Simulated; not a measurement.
# Charge state +1 of V_Mg in MgSc2S4 (Fd-3m), part 2 of 2

How does the lattice of MgSc2S4 (Fd-3m) respond to V_Mg at charge +1, and which states lie at the filling edge? The model is a cell of 56 host atoms with 1 Mg taken out.

Plane-wave PAW DFT, PBEsol; relaxation and single points of a defect supercell at fixed charge in a uniform background.

So far: The starting structure; Relaxing the atoms, PBEsol.

## 3. Levels and charges at this geometry

Level of this step: plane-wave PAW DFT, PBEsol; single point of a charged defect supercell on the structure relaxed with PBEsol.

Defect states can disperse in a cell of this size, so the energy is taken again at a 2×2×2 shifted mesh, on the relaxed structure. This run also reports how far each state near the gap is spread, and the spin density at the nuclei.

The sampling is now a 2×2×2 shifted mesh.

qp1_M3.point/input.yaml reads:

```yaml
crystal:
  checkpoint: "../qp1_M3.relax.run"
  host: checkpoint
total_charge: 1
basis:
  ecutwfc: 420
  xc_grid: 2
hamiltonian:
  xc: pbesol
kpoints:
  mp_grid: { grid: [2, 2, 2], shift: [0.5, 0.5, 0.5] }
magnetization:
  spin_polarized: true
  initial_magnetization: 3
  spin_locking: { lock_magnetization: hard }
scf:
  occupations: { method: fermi_dirac, width: 0.01 }
  max_iter: 80
output:
  forces: true
  eigenvalues: true
  charged_corrections:
    epsilon: 6.61
    static_epsilon: 15.67
    defect_position: [0.25, 0.75, 0.75]
  eigenstates: { localisation: true }
  populations: true
  efg: {}
checkpoint:
  read: "../qp1_M3.relax.run"
  write: "../qp1_M3.point.run"
  compress: false
  write_wavefunctions: false
  write_every: 100000
```

Launch:

```console
$ dft run input.yaml --threads 4 --pin off --max-ram 14131MiB --backend cpu --events-out ev --progress --plain --runs-dir out
```

Numbers of over 12 decimals in the logs are rounded to 6 here.

Log:

```text
[...]
crystal.checkpoint: the structure is that of <dir>, a `relax` run, at its step 5: its result, under pbesol at a charge of 1 e; 55 atoms read, 0 with a starting moment; crystal.structure_sha256 for this input is
[...]
Crystal: 55 atoms, lattice volume = 1184.527 Å³
Basis set: ecut = 420 eV, 23031 PW (Γ), exchange–correlation on 144×144×144 points (8 copies of the dense FFT grid, shifted against one another)
Bands: 275, of which v1, the nominal top of the filled ones, is band 219 counted from 1 (218 counted from 0)
Symmetry: 1 space group operations
[...]
k-points: 4 of 8 (time reversal used)
[...]
Stability of the state it starts from, as read at its close in the collinear treatment: not read negative (Ritz values of 1 − χ₀K, real part plus size of imaginary part, from 1.1 to 1.3, by its mixing steps under no symmetry); [...]
Starting moments: Σ|m| = 3 μB on 55 of 55 sites; this step starts from the density that it was given
[...]
iter 1 solved again at ethr=1.83e-5 eV; its pass at ethr=3.10e-3 eV (dr2=8.02e-2 eV) is discarded
SCF iter   1: F=—  HF=-75585.204001 eV  |F-HF|=—  |Δ(HF+E_count)|=         —  Δρ=2.15e-3 (↑3.13e-4 ↓2.15e-3)  dr2=8.00e-2  dr2_m=1.42e-2  M=3.000 μB ∫|m|=3.153 μB  β_m=0.30  ethr=1.83e-5  ⟨swp⟩=5.0  Hψ=11896  notcnv=0
[...]
spin=Collinear: Kerker preconditioning applied to the charge; magnetization (m = ρ↑ − ρ↓) channel mixes plain (no charge-response kernel on spin).
SCF iter   2: F=—  HF=-75585.201998 eV  |F-HF|=—  |Δ(HF+E_count)|=   2.00e-3  Δρ=1.55e-3 (↑2.67e-4 ↓1.55e-3)  dr2=4.50e-2  dr2_m=7.58e-3  M=3.000 μB ∫|m|=3.150 μB  β_m=0.65  ethr=1.83e-5  ⟨swp⟩=1.5  Hψ=2204  notcnv=0
[...]
SCF iter  11: F=-75585.199272 eV  HF=-75585.199272 eV  |F-HF|=3.78e-9  |Δ(HF+E_count)|=   1.11e-9  Δρ=2.32e-7 (↑1.99e-7 ↓2.32e-7)  dr2=7.65e-9  dr2_m=6.77e-11  M=3.000 μB ∫|m|=3.146 μB  ethr=9.49e-12  ⟨swp⟩=3.0  Hψ=4726  notcnv=0
SCF 1 converged in 11 iterations: F = -75585.199272 eV  dr2 = 7.65e-9
[...]
SCF converged after 11 iterations
[...]
Magnetization: 3.0000 μB (220.0000 up, 217.0000 down)
Absolute magnetization: 3.1545 μB (∫|ρ↑−ρ↓|, with the PAW one-centre terms)
[...]
Per-site moments (μB) at R_I (Å): [(0.00188324, 1.004587), (0.00180365, 1.004927), (0.0019017, 1.004970), [... 52 left out ...]
Free energy (F): -75585.199272 eV
[...]
Internal energy: -75585.187499 eV  (E = F + TS)
E sigma→0 (E₀):  -75585.193385 eV
Entropy (-TS):   -0.011773 eV (-0.214 meV/atom)
Fermi energy:    5.489796 (↑ 6.603883, ↓ 5.412865) eV
[...]
--- Forces (eV/Å), atoms counted from 1 ---
  atom   1  Mg    -0.00401005    -0.02405521    -0.00460522
  atom   2  Mg    -0.00663320    -0.00332626    -0.00606884
  [... 5 atoms left out ...]
  atom   8  Sc    -0.00859531    -0.01221942    -0.01193443
  [... 2 atoms left out ...]
  atom  11  Sc    -0.03418100    -0.00790410    -0.03256257
  [... 1 atom left out ...]
  atom  13  Sc    -0.02704374    -0.01250770     0.10054900
  [... 2 atoms left out ...]
  atom  16  Sc     0.01548269    -0.00948188     0.00161807
  atom  17  Sc     0.01733051     0.00566704     0.03157771
  [... 5 atoms left out ...]
  atom  23  Sc     0.08174261    -0.01081298    -0.01952785
  [... 1 atom left out ...]
  atom  25  S     -0.00816953     0.03187771     0.02236251
  [... 11 atoms left out ...]
  atom  37  S      0.03399704     0.03381800    -0.01024868
  [... 3 atoms left out ...]
  atom  41  S      0.06086829     0.04037353     0.06737497
  [... 11 atoms left out ...]
  atom  53  S      0.01773197     0.00475406     0.01812827
  [... 2 atoms left out ...]
  max |Σ_I F_I| component: 1.30e-5 eV/Å
--- PAW observables at the nuclei: V_zz in 10²¹ V/m², potentials from the cell's mean, atoms counted from 1 ---
  [... 14 lines on atoms farther from the defect left out ...]
  atom   8  Sc V_zz =    -0.727406   η = 0.1274   by run symmetry: allowed
            electrostatic potential = -2365.623191 V   contact ρ = 48427.261196 e/Å³   contact ρ_s (e/Å³): all electrons -0.045285, valence -0.047430
  [... 4 lines on atoms farther from the defect left out ...]
  atom  11  Sc V_zz =    -0.602249   η = 0.2080   by run symmetry: allowed
[...]
atom  13  Sc V_zz =    -0.308851   η = 0.3985   by run symmetry: allowed
[...]
atom  16  Sc V_zz =    -0.645113   η = 0.0871   by run symmetry: allowed
[...]
atom  17  Sc V_zz =    -0.689395   η = 0.3964   by run symmetry: allowed
[...]
atom  23  Sc V_zz =    -0.366379   η = 0.3503   by run symmetry: allowed
[...]
atom  25  S  V_zz =    +2.061820   η = 0.2160   by run symmetry: allowed
[...]
atom  37  S  V_zz =    +2.387724   η = 0.1372   by run symmetry: allowed
[...]
atom  41  S  V_zz =    -0.736655   η = 0.6923   by run symmetry: allowed
[...]
atom  53  S  V_zz =    +0.998345   η = 0.7706   by run symmetry: allowed
[...]
--- Charged-cell corrections in eV (Makov–Payne, q = +1.000 e, ε = 6.610 of the electrons, 15.670 with the ions) ---
[...]
E_corr1          = +0.292086  (monopole, q²α_M/2εL)
  F Makov-Payne    = n/a  (the rows are of the electrons' constant alone; dft place-levels tells what screens the charge)
[...]
--- Band table (eV; the first three rows and the last of 8) ---
[...]
[... further k-points left out ...]
--- Löwdin populations: 55 sites ---
  site symbol       q [e]    m [muB]
     0     Mg      8.5524    -0.0018
     1     Mg      8.5518    -0.0017
  [... 5 atoms left out ...]
     7     Sc     10.1826    -0.0082
  [... 2 atoms left out ...]
    10     Sc     10.1821    -0.0087
  [... 1 atom left out ...]
    12     Sc     10.1830    -0.0086
  [... 2 atoms left out ...]
    15     Sc     10.1815    -0.0081
    16     Sc     10.1818    -0.0090
  [... 5 atoms left out ...]
    22     Sc     10.1831    -0.0085
  [... 1 atom left out ...]
    24      S      6.4006     0.2139
  [... 11 atoms left out ...]
    36      S      6.3997     0.2227
  [... 3 atoms left out ...]
    40      S      6.4062     0.1803
  [... 11 atoms left out ...]
    52      S      6.4017     0.1869
  [... 2 atoms left out ...]
  spilling = 0.004809 (of n_electrons = 437.000000)
```

It took 3.7 min on 4 threads of Arm Neoverse V2, shared host; peak memory 6.1 GiB.

Under PBEsol at a 2×2×2 shifted mesh the largest force component on this structure is 0.10 eV/Å, so it isn't at rest in these settings.

From eigenstates.tsv, first k-point; energies on the run's zero. The participation number counts the atoms that a state is spread over, of 55; bands count from 0.

```
spin  band  energy (eV)  occupation  participation  largest share on  share
down   211        5.019        1.00           27.8               S37   0.07
down   212        5.087        1.00           30.9               S53   0.09
down   213        5.095        1.00           30.1               S37   0.09
down   214        5.190        1.00            8.4               S41   0.31
down   215        5.284        1.00           32.8               S29   0.05
down   216        5.407        0.64           25.8               S41   0.09
down   217        5.434        0.11           24.3               S41   0.09
down   218        5.658        0.00           33.7               S53   0.07
down   219        5.665        0.00           32.0               S37   0.08
down   220        7.651        0.00           28.2              Sc10   0.08
down   221        7.710        0.00           27.5              Sc14   0.07
  up   214        5.086        1.00            9.5               S41   0.28
  up   215        5.212        1.00           32.4               S29   0.05
  up   216        5.308        1.00           27.4               S41   0.08
  up   217        5.317        1.00           26.8               S41   0.08
  up   218        5.562        1.00           35.0               S37   0.06
  up   219        5.563        1.00           35.6               S53   0.06
  up   220        7.637        0.00           28.6              Sc10   0.08
  up   221        7.698        0.00           27.7              Sc14   0.07
  up   222        7.701        0.00           27.5              Sc18   0.08
  up   223        7.922        0.00           29.2              Sc16   0.06
  up   224        7.930        0.00           28.9              Sc23   0.07
```

Valence electrons by atom (Löwdin), nearest atoms first, with the excess over far atoms of the same element, which can also hold differences between inequivalent host sites (the log counts sites from 0):

```
atom  distance from the centre (Å)  electrons  excess
 S41                          2.40      6.406  -0.255
 S53                          2.44      6.402  -0.260
 S25                          2.46      6.401  -0.261
 S37                          2.46      6.400  -0.262
Sc23                          4.32     10.183   0.015
Sc13                          4.32     10.183   0.015
Sc16                          4.33     10.181   0.013
 Sc8                          4.34     10.183   0.014
```

The largest moments in the atoms' spheres: S37 0.16, S25 0.15, S53 0.13, S41 0.13, S29 0.07, S31 0.07 μB.

Contact couplings A = (2/3) μ0 ge μB gN μN ρs / (2S h), for each element's most abundant magnetic isotope:

```
atom  isotope  distance from the centre (Å)  contact spin density (e/Å³)  A (MHz)
Sc17     45Sc                          4.34                      -0.0479     -2.6
Sc19     45Sc                          4.35                      -0.0477     -2.6
 S37      33S                          2.46                        0.151      2.6
 Sc9     45Sc                          4.34                      -0.0471     -2.5
Sc11     45Sc                          4.34                      -0.0467     -2.5
Sc21     45Sc                          4.34                      -0.0458     -2.5
 Sc8     45Sc                          4.34                      -0.0453     -2.4
Sc20     45Sc                          4.36                      -0.0452     -2.4
Sc15     45Sc                          4.35                      -0.0451     -2.4
Sc13     45Sc                          4.32                      -0.0449     -2.4
```

From the caveats of place-levels on the PBEsol run of this state at a 2×2×2 shifted mesh, each cut to its opening words:

- charge +1 (3 μB): it parts from the run at its places by a charge that spreads by about 3.3 Å along one vector (1.8 Å or more is wide), by its potential at epsilon 6.61, taken [...]
- charge +1 (3 μB): its displacements don't fall off away from the defect: farther atoms stand 0.015 Å off the host's places
- charge +1 (3 μB): its moments are held at its close (magnetization.spin_locking), by a field of 0.076 eV a Bohr magneton, and its energy and levels are of the state that this [...]

## 4. What came out

```
charge                                                                 : +1
total moment                                                           : 3.00 μB, locked in the input
energy over the lowest state of this charge, uncorrected               : 0.19 eV
energy gained in the first finished relaxation of this state as set up : 0.66 eV, from the randomly displaced start
largest displacement from the ideal sites                              : 0.07 Å
atoms nearest to the centre                                            : S 2.40, S 2.44, S 2.46, S 2.46, Sc 4.32, Sc 4.32, Sc 4.33, Sc 4.34, Sc 4.34, Sc 4.34, Sc 4.34, Sc 4.34, Sc 4.35, Sc 4.35 Å
states at the filling edge                                             : filled in part
largest moment in an atom's sphere                                     : 0.16 μB on S37; 1 other comes within a tenth of that
```

What this shows: At charge +1 the cell relaxes by 0.66 eV from its start (a figure that depends in part on that start) in its first finished relaxation; after the last one (PBEsol) atoms stand up to 0.07 Å from the ideal sites. place-levels (PBEsol) holds charge +1 at 1 μB (lowest) and 3 μB (0.21 eV over the lowest), and puts (+1/0) at 0.00 eV (with band filling) above the valence top, with a gap of 1.46 eV. Another run of this charge, with another spin or start, lies 0.19 eV lower under PBEsol at a 2×2×2 shifted mesh, a margin that sampling or further relaxation can turn. The energy fell by 0.663 eV from the randomly displaced start; against the sites as typed, Sc13 ends farthest off, by 0.07 Å, once the mean shift is taken out. Under PBEsol at a 2×2×2 shifted mesh, some levels at the filling edge are filled in part, under a smearing of 0.01 eV. Under PBEsol the spin or a carrier reads as spread out; as far as it is, those hyperfine couplings shrink as the cell grows and aren't those of a centre alone. What this leaves open: PBEsol makes the gap too small and tends to spread out bound carriers; force components of up to 0.10 eV/Å remain in a run at the final settings.

[Logs are printed without paths, hosts, clocks, repeated set-up lines and the standing remarks that a program may print on its own settings, such as how far it seeks lower states.]

[Hosts, paths, dates, database ids (printed as entryN), source tags and the programs' standing remarks are cut or masked in the printed files.]

[A defect's name tells the site on which it was built; relaxed atoms can leave that site.]

[For some hosts the program warned that the k-mesh of the response run may be too coarse for force constants and the static dielectric constant; such warnings are not shown here.]
